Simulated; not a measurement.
Rows from a G0W0 calculation on LiBH4 (P6_3mc) (G0W0 on LDA, plane waves, PAW; 6×6×2 mesh, 473 empty bands, screening to 150 eV), in eV. Spin-orbit coupling is left out.

```tsv
row	Σx	Σc	Vxc	Z
A	-3.53	-3.26	-7.96	0.85
B	-16.71	2.16	-12.54	0.80
C	-3.39	-3.14	-7.61	0.85
D	-4.41	-3.42	-8.99	0.84
E	-3.80	-3.29	-8.15	0.84
F	-16.94	2.07	-12.86	0.80
```

Which rows are filled states and which are empty ones, and how can one tell?

Filled: B and F. Empty: A, C, D and E. The sign of Σc tells: for a filled state bare exchange, which holds its interaction with itself, lies below Vxc (Σx − Vxc is -4.1 eV or lower here) and screening gives part back as a positive Σc. For an empty state Σx lies above Vxc (+4.2 eV or more) and the Coulomb hole leaves Σc negative.

The run (G0W0, LDA, LiBH4, 12 atoms, k-mesh 6×6×2, cutoff 420 eV, 473 empty bands, screening cutoff 150 eV, contour deformation) took 14 s on 1 × NVIDIA H100 80GB HBM3 (shared by up to 3 runs) with 3 threads of AMD EPYC 7R13 (Zen 3), shared host.

[Paths, hosts, dates, memory and timing lines, banners, echoed tables and standing remarks are left out of the program output.]

[Logs are printed without paths, hosts, clocks, repeated set-up lines and the standing remarks that a program may print on its own settings, such as how far it seeks lower states.]

[Runs of the session that timed out or met a known fault of the program may be left out.]

[Cells called generated may have been cut or substituted from an entry of the Crystallography Open Database or the Materials Project.]

[Hosts, paths, dates, database ids (printed as entryN), source tags and the programs' standing remarks are cut or masked in the printed files.]
